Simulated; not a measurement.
## GdCl3: which magnetic order is lowest: cost of one run

LDA with U = 6 eV on Gd f; plane-wave spin-polarised DFT, collinear, default PAW files, self-consistent single point. The cell holds 16 atoms.

The cell is doubled to 16 atoms to hold this order.

input.yaml reads:

```yaml
crystal:
  lattice:
    - [7.363, 0.0, 0.0]
    - [-7.363, 12.7530900962, 0.0]
    - [0.0, 0.0, 4.105]
  atoms:
    - { symbol: Gd, position: [0.3333333333, 0.3333333334, 0.25], spin: 7.0 }
    - { symbol: Gd, position: [0.3333333333, 0.8333333333, 0.25], spin: -7.0 }
    - { symbol: Gd, position: [0.6666666667, 0.1666666666, 0.75], spin: 7.0 }
[... 7 atom lines left out ...]
    - { symbol: Cl, position: [0.61, 0.34865, 0.75] }
    - { symbol: Cl, position: [0.61, 0.84865, 0.75] }
    - { symbol: Cl, position: [0.9127, 0.305, 0.25] }
    - { symbol: Cl, position: [0.9127, 0.805, 0.25] }
    - { symbol: Cl, position: [0.3027, 0.45635, 0.75] }
    - { symbol: Cl, position: [0.3027, 0.95635, 0.75] }
magnetization:
  spin_polarized: true
kpoints:
  mp_grid: { grid: [6, 3, 8] }
hamiltonian:
  xc: lda
  hubbard:
    sites: [{ species: Gd, l: f, u_eff: 6.0 }]
    projectors: ortho-atomic
scf:
  occupations: { method: fermi_dirac, width: 0.05 }
checkpoint:
  write: ground.run
  compress: false
  write_wavefunctions: false
  write_every: 100000
```

The run is started by

```
> dft run input.yaml --threads 4 --pin off --max-ram 8192MiB --backend cpu --events-out ev --progress --plain --runs-dir out
```

The cutoff in use is 420 eV. For reference, a run of the same kind (8 atoms, 40 k-points, 56 bands, 3,781 plane waves and two spins; 12 SCF cycles) took 34 s and 1.1 GiB on the same hardware.

Q: Estimate wall time and peak memory on 4 threads of Arm Neoverse V1, shared host.

A cutoff of 420 eV is a sphere of radius 10.5 Å⁻¹, so a cell of 385 Å³ holds about V·G³/6π² = 7,533 plane waves. Symmetry cuts the 6×3×8 mesh from 144 to 50 points. The run has 50 k-points, 112 bands, 7,535 plane waves and two spins. Taking the work of a cycle as k-points × spins × bands × plane waves, that is 5 times the reference, or 2.8 min at the reference's 12 cycles. The run needed 16 SCF cycles, which makes it about 3.7 min. One copy of the wavefunctions takes 1.3 GiB at 16 bytes a coefficient, against 0.25 GiB in the reference; grids, projectors and work arrays come on top. Measured: about 5.5 min, with a peak of 3.6 GiB. The run took longer than the estimate, which leaves out the steps that grow as the square of the band count.

[Logs and program files are shortened in this print: banners, set-up blocks, solver, clock and traceback lines can be left out without a mark of their own.]

[Logs are printed without paths, hosts, clocks, repeated set-up lines and the standing remarks that a program may print on its own settings, such as how far it seeks lower states.]

[Hosts, paths, dates, database ids (printed as entryN), source tags and the programs' standing remarks are cut or masked in the printed files.]

[Where a cell is said to come from a database of computed structures, the database is the Materials Project.]
